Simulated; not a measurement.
# Where S_N puts its levels in the gap of Li9S3N (Pm-3m)

Aim: at which Fermi levels does S_N in Li9S3N (Pm-3m) change its charge? The model is a cell of 104 host atoms with 1 N taken out and 1 S put in.

Calculated with an electronic-structure code; place-levels on PBEsol runs: charge-transition levels and formation energies with image-charge correction and potential alignment at the atomic sites.

This is a report of a sequence of runs, with most program output left out.

## 1. Starting point

The cell holds 104 atoms: 72 Li, 25 S and 7 N. Cell: a = 10.909 Å, b = 10.909 Å, c = 10.909 Å, α = 90.0°, β = 90.0°, γ = 90.0°. It derives from Li9S3N (space group Pm-3m). Nearest the centre at fractional (0.500, 0.500, 0.500): S104 at 0.00 Å, Li3 at 2.05 Å, Li27 at 2.05 Å, Li19 at 2.05 Å, Li60 at 2.05 Å, Li93 at 2.05 Å, Li69 at 2.05 Å, Li44 at 2.05 Å.

Known beforehand: the electronic dielectric constant, 4.54, and the static one, 11.18, from a response run on this crystal (DFPT, PBEsol) at that run's own cell.

The cell's shortest repeat is 10.9 Å.

## 2. The runs of each charge state

Levels follow from differences of total energies between charge states, each relaxed by itself.

Random displacements of about 0.05 Å break the site symmetry at the start, so that the relaxation can reach a distorted minimum if there is one. Forces are taken at one point at (¼, ¼, ¼). The cell holds 1 electron fewer than the neutral one, with a uniform background that keeps it neutral on the whole.

The sampling was tested on the host first: at the k-points planned (1x1x1 shifted 0.25 0.25 0.25) its energy lies 0.000 eV an atom from the dense-mesh value, under the bound of 0.02 eV set for this test; that bounds the host's error, not the defect's.

One state's input; the others differ in charge, spin, start and seed, and in occupations where the table says so.

Input file qp1.relax/input.yaml:

```yaml
crystal:
  lattice:
    - [10.90945604, 0.0, 0.0]
    - [0.0, 10.90945604, 0.0]
    - [0.0, 0.0, 10.90945604]
  atoms:
    - { symbol: Li, position: [0.39151863, 0.10848137, 0.39151863] }
    - { symbol: Li, position: [0.10848137, 0.10848137, 0.10848137] }
    - { symbol: Li, position: [0.39151863, 0.39151863, 0.39151863] }
    - { symbol: Li, position: [0.10848137, 0.39151863, 0.10848137] }
    - { symbol: Li, position: [0.39151863, 0.10848137, 0.10848137] }
    - { symbol: Li, position: [0.39151863, 0.39151863, 0.10848137] }
    - { symbol: Li, position: [0.25, 0.25, 0.25] }
    - { symbol: Li, position: [0.10848137, 0.39151863, 0.39151863] }
    - { symbol: Li, position: [0.10848137, 0.10848137, 0.39151863] }
    - { symbol: S, position: [0.25, 0.25, 0.0] }
    - { symbol: S, position: [0.0, 0.25, 0.25] }
    - { symbol: S, position: [0.25, 0.0, 0.25] }
    - { symbol: "N", position: [0.0, 0.0, 0.0] }
    - { symbol: Li, position: [0.39151863, 0.10848137, 0.89151863] }
    - { symbol: Li, position: [0.10848137, 0.10848137, 0.60848137] }
    - { symbol: Li, position: [0.39151863, 0.39151863, 0.89151863] }
    - { symbol: Li, position: [0.10848137, 0.39151863, 0.60848137] }
    - { symbol: Li, position: [0.39151863, 0.10848137, 0.60848137] }
    - { symbol: Li, position: [0.39151863, 0.39151863, 0.60848137] }
    - { symbol: Li, position: [0.25, 0.25, 0.75] }
    - { symbol: Li, position: [0.10848137, 0.39151863, 0.89151863] }
    - { symbol: Li, position: [0.10848137, 0.10848137, 0.89151863] }
    - { symbol: S, position: [0.25, 0.25, 0.5] }
    - { symbol: S, position: [0.0, 0.25, 0.75] }
    - { symbol: S, position: [0.25, 0.0, 0.75] }
    - { symbol: "N", position: [0.0, 0.0, 0.5] }
    - { symbol: Li, position: [0.39151863, 0.60848137, 0.39151863] }
    - { symbol: Li, position: [0.10848137, 0.60848137, 0.10848137] }
    - { symbol: Li, position: [0.39151863, 0.89151863, 0.39151863] }
    - { symbol: Li, position: [0.10848137, 0.89151863, 0.10848137] }
    - { symbol: Li, position: [0.39151863, 0.60848137, 0.10848137] }
    - { symbol: Li, position: [0.39151863, 0.89151863, 0.10848137] }
    - { symbol: Li, position: [0.25, 0.75, 0.25] }
    - { symbol: Li, position: [0.10848137, 0.89151863, 0.39151863] }
    - { symbol: Li, position: [0.10848137, 0.60848137, 0.39151863] }
    - { symbol: S, position: [0.25, 0.75, 0.0] }
    - { symbol: S, position: [0.0, 0.75, 0.25] }
    - { symbol: S, position: [0.25, 0.5, 0.25] }
    - { symbol: "N", position: [0.0, 0.5, 0.0] }
    - { symbol: Li, position: [0.39151863, 0.60848137, 0.89151863] }
    - { symbol: Li, position: [0.10848137, 0.60848137, 0.60848137] }
    - { symbol: Li, position: [0.39151863, 0.89151863, 0.89151863] }
    - { symbol: Li, position: [0.10848137, 0.89151863, 0.60848137] }
    - { symbol: Li, position: [0.39151863, 0.60848137, 0.60848137] }
    - { symbol: Li, position: [0.39151863, 0.89151863, 0.60848137] }
    - { symbol: Li, position: [0.25, 0.75, 0.75] }
    - { symbol: Li, position: [0.10848137, 0.89151863, 0.89151863] }
    - { symbol: Li, position: [0.10848137, 0.60848137, 0.89151863] }
    - { symbol: S, position: [0.25, 0.75, 0.5] }
    - { symbol: S, position: [0.0, 0.75, 0.75] }
    - { symbol: S, position: [0.25, 0.5, 0.75] }
    - { symbol: "N", position: [0.0, 0.5, 0.5] }
    - { symbol: Li, position: [0.89151863, 0.10848137, 0.39151863] }
    - { symbol: Li, position: [0.60848137, 0.10848137, 0.10848137] }
    - { symbol: Li, position: [0.89151863, 0.39151863, 0.39151863] }
    - { symbol: Li, position: [0.60848137, 0.39151863, 0.10848137] }
    - { symbol: Li, position: [0.89151863, 0.10848137, 0.10848137] }
    - { symbol: Li, position: [0.89151863, 0.39151863, 0.10848137] }
    - { symbol: Li, position: [0.75, 0.25, 0.25] }
    - { symbol: Li, position: [0.60848137, 0.39151863, 0.39151863] }
    - { symbol: Li, position: [0.60848137, 0.10848137, 0.39151863] }
    - { symbol: S, position: [0.75, 0.25, 0.0] }
    - { symbol: S, position: [0.5, 0.25, 0.25] }
    - { symbol: S, position: [0.75, 0.0, 0.25] }
    - { symbol: "N", position: [0.5, 0.0, 0.0] }
    - { symbol: Li, position: [0.89151863, 0.10848137, 0.89151863] }
    - { symbol: Li, position: [0.60848137, 0.10848137, 0.60848137] }
    - { symbol: Li, position: [0.89151863, 0.39151863, 0.89151863] }
    - { symbol: Li, position: [0.60848137, 0.39151863, 0.60848137] }
    - { symbol: Li, position: [0.89151863, 0.10848137, 0.60848137] }
    - { symbol: Li, position: [0.89151863, 0.39151863, 0.60848137] }
    - { symbol: Li, position: [0.75, 0.25, 0.75] }
    - { symbol: Li, position: [0.60848137, 0.39151863, 0.89151863] }
    - { symbol: Li, position: [0.60848137, 0.10848137, 0.89151863] }
    - { symbol: S, position: [0.75, 0.25, 0.5] }
    - { symbol: S, position: [0.5, 0.25, 0.75] }
    - { symbol: S, position: [0.75, 0.0, 0.75] }
    - { symbol: "N", position: [0.5, 0.0, 0.5] }
    - { symbol: Li, position: [0.89151863, 0.60848137, 0.39151863] }
    - { symbol: Li, position: [0.60848137, 0.60848137, 0.10848137] }
    - { symbol: Li, position: [0.89151863, 0.89151863, 0.39151863] }
    - { symbol: Li, position: [0.60848137, 0.89151863, 0.10848137] }
    - { symbol: Li, position: [0.89151863, 0.60848137, 0.10848137] }
    - { symbol: Li, position: [0.89151863, 0.89151863, 0.10848137] }
    - { symbol: Li, position: [0.75, 0.75, 0.25] }
    - { symbol: Li, position: [0.60848137, 0.89151863, 0.39151863] }
    - { symbol: Li, position: [0.60848137, 0.60848137, 0.39151863] }
    - { symbol: S, position: [0.75, 0.75, 0.0] }
    - { symbol: S, position: [0.5, 0.75, 0.25] }
    - { symbol: S, position: [0.75, 0.5, 0.25] }
    - { symbol: "N", position: [0.5, 0.5, 0.0] }
    - { symbol: Li, position: [0.89151863, 0.60848137, 0.89151863] }
    - { symbol: Li, position: [0.60848137, 0.60848137, 0.60848137] }
    - { symbol: Li, position: [0.89151863, 0.89151863, 0.89151863] }
    - { symbol: Li, position: [0.60848137, 0.89151863, 0.60848137] }
    - { symbol: Li, position: [0.89151863, 0.60848137, 0.60848137] }
    - { symbol: Li, position: [0.89151863, 0.89151863, 0.60848137] }
    - { symbol: Li, position: [0.75, 0.75, 0.75] }
    - { symbol: Li, position: [0.60848137, 0.89151863, 0.89151863] }
    - { symbol: Li, position: [0.60848137, 0.60848137, 0.89151863] }
    - { symbol: S, position: [0.75, 0.75, 0.5] }
    - { symbol: S, position: [0.5, 0.75, 0.75] }
    - { symbol: S, position: [0.75, 0.5, 0.75] }
    - { symbol: S, position: [0.5, 0.5, 0.5] }
  host:
    repeats: [2, 2, 2]
    atoms:
      - { symbol: Li, position: [0.78303726, 0.21696274, 0.78303726] }
      - { symbol: Li, position: [0.21696274, 0.21696274, 0.21696274] }
      # ... 11 more atoms of the perfect host
total_charge: 1
basis:
  ecutwfc: 420
  xc_grid: 2
hamiltonian:
  xc: pbesol
kpoints:
  mp_grid: { grid: [1, 1, 1], shift: [0.25, 0.25, 0.25] }
scf:
  occupations: { method: fixed }
  max_iter: 60
output:
  forces: true
  charged_corrections:
    epsilon: 4.54
    static_epsilon: 11.18
    defect_position: [0.5, 0.5, 0.5]
relax:
  f_tol: 0.02
  max_steps: 80
  random_displacement: { amplitude: 0.05, seed: 7851 }
checkpoint:
  write: "../qp1.relax.run"
  compress: false
  write_wavefunctions: true
  write_every: 100000
```

Started as:

```console
> dft run input.yaml --threads 4 --pin off --max-ram 7536MiB --backend cpu --events-out ev --progress --plain --runs-dir out
```

Defect states can disperse in a cell of this size, so the energy is taken again at a 2×2×2 shifted mesh, on the relaxed structure.

The run of this state that the levels use, under PBEsol:

Input file qp1.point/input.yaml:

```yaml
crystal:
  checkpoint: "../qp1.relax.run"
  host: checkpoint
total_charge: 1
basis:
  ecutwfc: 420
  xc_grid: 2
hamiltonian:
  xc: pbesol
kpoints:
  mp_grid: { grid: [2, 2, 2], shift: [0.5, 0.5, 0.5] }
scf:
  occupations: { method: fermi_dirac, width: 0.01 }
  max_iter: 60
output:
  forces: true
  eigenvalues: true
  charged_corrections:
    epsilon: 4.54
    static_epsilon: 11.18
    defect_position: [0.5, 0.5, 0.5]
  eigenstates: { localisation: true }
  populations: true
  band_densities: [{ bands: [v1, v1] }, { bands: [c1, c1] }]
  write_density: true
  write_potential: true
  volumetric_format: npy
  elf: true
checkpoint:
  read: "../qp1.relax.run"
  write: "../qp1.point.run"
  compress: false
  write_wavefunctions: false
  write_every: 100000
```

Relaxations under PBEsol at one point at (¼, ¼, ¼); times on 4 threads of Arm Neoverse V1, shared host:

```csv
charge,moment (μB),occupations,outcome,steps,largest displacement against the far atoms (Å),time
0,1,fixed,converged,8,0.27,6.7 min
+1,0,fixed,converged,5,0.28,1.8 min
```

Single points under PBEsol at a 2×2×2 shifted mesh; times on 4 threads of Arm Neoverse V1, shared host:

```csv
charge,moment (μB),occupations,outcome,time
0,1,fermi-dirac,converged,7 min
+1,0,fermi-dirac,converged,3.3 min
```

Distances (Å) from S104 to the nearest atoms after relaxation with PBEsol:

```csv
charge,moment (μB),1.,2.,3.,4.,5.,6.
0,1,Li 2.32,Li 2.32,Li 2.32,Li 2.32,Li 2.32,Li 2.32
+1,0,Li 2.32,Li 2.33,Li 2.33,Li 2.33,Li 2.33,Li 2.33
```

## 3. Levels against the band edges, PBEsol

A charged cell interacts with its images and the background, and its potential has another zero than the host's. place-levels removes the first by a point-charge model, screened by the static dielectric constant since the ions have relaxed around the charge, and the second by comparing potentials at atoms far from the defect.

The host is a run of the defect-free crystal in the same cutoffs, grids and k-points, so that basis and sampling errors cancel in part in the differences. Its band edges come from a run of the primitive cell that searches the zone for them. Chemical potentials are energies per atom of N (N2 molecule) and S (S12 rings, Pnnm, not the stable S8 form), run with the same functional and cutoff.

Input file levels.point.yaml:

```yaml
host:
  run: host.point.run
  levels_from: { run: edges.point.run }
states: [q0_M1.point.run, qp1.point.run]
geometry_from:
  q0_M1.point.run: q0_M1.relax.run
  qp1.point.run: qp1.relax.run
  host.point.run: host.relax.run
chemical_potentials:
  "N":
    energy: -378.471758
    dataset: "<sha256 of the dataset>"
  S:
    energy: -884.879081
    dataset: "<sha256 of the dataset>"
epsilon: 4.54
static_epsilon: 11.18
vertical:
  - { from: qp1.point.run, to: qp1.point_neutral.run }
```

Started as:

```console
> dft place-levels levels.point.yaml -- --threads 4 --pin off --max-ram 7536MiB
```

It took 0.29 s on 4 threads of Arm Neoverse V1, shared host.

Under PBEsol the gap is 2.37 eV, (+1/0) 2.44 (outside the gap) (with band filling) eV.

Levels between the charges placed, in eV above the valence top:

```csv
,gap (eV),(+1/0)
PBEsol,2.37,2.44
```

Corrections by state:

```csv
charge,moment (μB),image terms and alignment (eV),band filling (eV),ε used,"over the lowest of its charge, as the program ranks them, band filling apart (eV)"
+1,0.0,0.268,-,11.18,0.000
0,1.0,0.000,-0.260,-,0.000
```

The charged structures listed were also run neutral, and place-levels reads from each pair, by the potential or the spins, how wide the charge is by which they differ; that can be the carrier of either run.

```csv
charge,rms radius (Å),spread where it is widest against the cell (Å),wide from (Å),reading
+1,7.4,4.29,1.89,wide
```

The neutral runs of these pairs need not share the spin of the lowest neutral state, and very wide values only mean spread over the cell.

From the program's caveats on the states, each cut to its opening words:

- charge +1: it parts from the run at its places by a charge that spreads by about 4.3 Å along one vector (1.9 Å or more is wide), by its potential at epsilon 4.54, taken [...]
- charge +1: its displacements don't fall off away from the defect: farther atoms stand 0.024 Å off the host's places
- charge 0 (1 μB): a band-filling correction moves a carrier to the host's band edge, which changes its energy by -0.260 eV
- charge 0 (1 μB): its displacements don't fall off away from the defect: farther atoms stand 0.028 Å off the host's places

Formation energies (eV), elemental references (Δμ(N) = 0.00 eV, Δμ(S) = 0.00 eV):

```csv
charge,Fermi level at the valence top,at the conduction bottom
+1,-3.26,-0.89
0,-0.82,-0.82
```

## 4. The same at the relaxations' own k-points

The relaxations' own energies give the levels at their sampling, for comparison.

Input file levels.relax_mesh.yaml:

```yaml
host:
  run: host.relax.run
  levels_from: { run: edges.relax.run }
states: [q0_M1.relax.run, qp1.relax.run]
chemical_potentials:
  "N":
    energy: -378.471758
    dataset: "<sha256 of the dataset>"
  S:
    energy: -884.879081
    dataset: "<sha256 of the dataset>"
```

Started as:

```console
> dft place-levels levels.relax_mesh.yaml -- --threads 4 --pin off --max-ram 7536MiB
```

Wall time 0.12 s (4 threads).

Levels between neighbouring charges, in eV above the valence top:

```csv
,gap (eV),(+1/0)
"one point at (¼, ¼, ¼)",2.37,2.44
a 2×2×2 shifted mesh,2.37,2.44
```

Going from one point at (¼, ¼, ¼) to a 2×2×2 shifted mesh moves formation energies against the elements by up to 0.00 eV; band-filling terms, which differ between samplings, are in these energies.

## 5. Levels against the band edges, LDA

LDA on the same structure is run to see how far the result rests on the functional, though not on the errors that semilocal functionals share; the sampling changes too, to one point at (¼, ¼, ¼), so differences hold both changes.

qp1.lda/input.yaml, as its differences from qp1.point/input.yaml of step 2:

```diff
@@ -8,5 +8,5 @@
 hamiltonian:
-  xc: pbesol
+  xc: lda
 kpoints:
-  mp_grid: { grid: [2, 2, 2], shift: [0.5, 0.5, 0.5] }
+  mp_grid: { grid: [1, 1, 1], shift: [0.25, 0.25, 0.25] }
 scf:
@@ -27,6 +27,4 @@
   volumetric_format: npy
-  elf: true
 checkpoint:
-  read: "../qp1.relax.run"
-  write: "../qp1.point.run"
+  write: "../qp1.lda.run"
   compress: false
```

Run time: 42 s. Hardware: 4 threads; peak memory 2 GiB.

Input file levels.lda.yaml:

```yaml
host:
  run: host.lda.run
  levels_from: { run: edges.lda.run }
states: [q0_M1.lda.run, qp1.lda.run]
geometry_from:
  q0_M1.lda.run: q0_M1.relax.run
  qp1.lda.run: qp1.relax.run
  host.lda.run: host.relax.run
chemical_potentials:
  "N":
    energy: -373.57575
    dataset: "<sha256 of the dataset>"
  S:
    energy: -869.479588
    dataset: "<sha256 of the dataset>"
```

Started as:

```console
> dft place-levels levels.lda.yaml -- --threads 4 --pin off --max-ram 7536MiB
```

It took 0.21 s on 4 threads.

Under LDA the gap is 2.36 eV, (+1/0) 2.41 (outside the gap) (with band filling) eV.

## 6. The ladder

Levels between neighbouring charges, in eV above each run's own valence top:

```csv
,gap (eV),(+1/0),CPU time a state at this stage (restarts are quicker than cold starts)
"PBEsol, 2×2×2 shifted mesh",2.37,2.44,20 min
"LDA on PBEsol structures, (¼, ¼, ¼)",2.36,2.41,4.5 min
```

## 7. What came out

- gap of the host: 2.37 eV (PBEsol)
- level (plus 1/0): 2.44 eV above the valence top, past the conduction bottom (2.70 eV above the valence top without the band-filling term)
- lowest of the charges placed, just above the valence top (0.02 eV): +1
- lowest of the charges placed, just below the conduction bottom (0.02 eV): +1
- lowest formation energy at mid-gap of the charges run, elemental references: -2.08 eV

Of the charges placed (0 and +1), +1 is the lowest from 0.02 eV above the valence top to 0.02 eV below the conduction bottom, a gap of 2.37 eV. Charges above +1 and below 0 were not placed, so these runs say nothing of levels that involve them. States placed: +1 at 0 μB; 0 at 1 μB. Other spin states or structures, where not listed, weren't placed. The program finds carriers beyond a band edge of the host and adds a band-filling term at charge 0 (-0.26 eV); steps to such a charge show no bound level, and a defect level inside a band would be read the same way. The lowest formation energy (elemental references) is negative across the gap, so the defect would form by itself: these chemical potentials lie beyond what competing compounds allow, or the host is unstable against it. Going from one point at (¼, ¼, ¼) to a 2×2×2 shifted mesh moves formation energies against the elements by up to 0.00 eV; band-filling terms, which differ between samplings, are in these energies. Limits: PBEsol makes the gap too small and tends to spread out bound carriers; where a gas molecule sets a chemical potential or the host's formation energy, its binding is uncorrected.

[Logs are printed without paths, hosts, clocks, repeated set-up lines and the standing remarks that a program may print on its own settings, such as how far it seeks lower states.]

[Hosts, paths, dates, database ids (printed as entryN), source tags and the programs' standing remarks are cut or masked in the printed files.]

[Where a table of states has a column of steps, it counts the stored structures, which are thinned; the runs took as many ionic steps or more.]

[A defect's name tells the site on which it was built; relaxed atoms can leave that site.]

[For some hosts the program warned that the k-mesh of the response run may be too coarse for force constants and the static dielectric constant; such warnings are not shown here.]
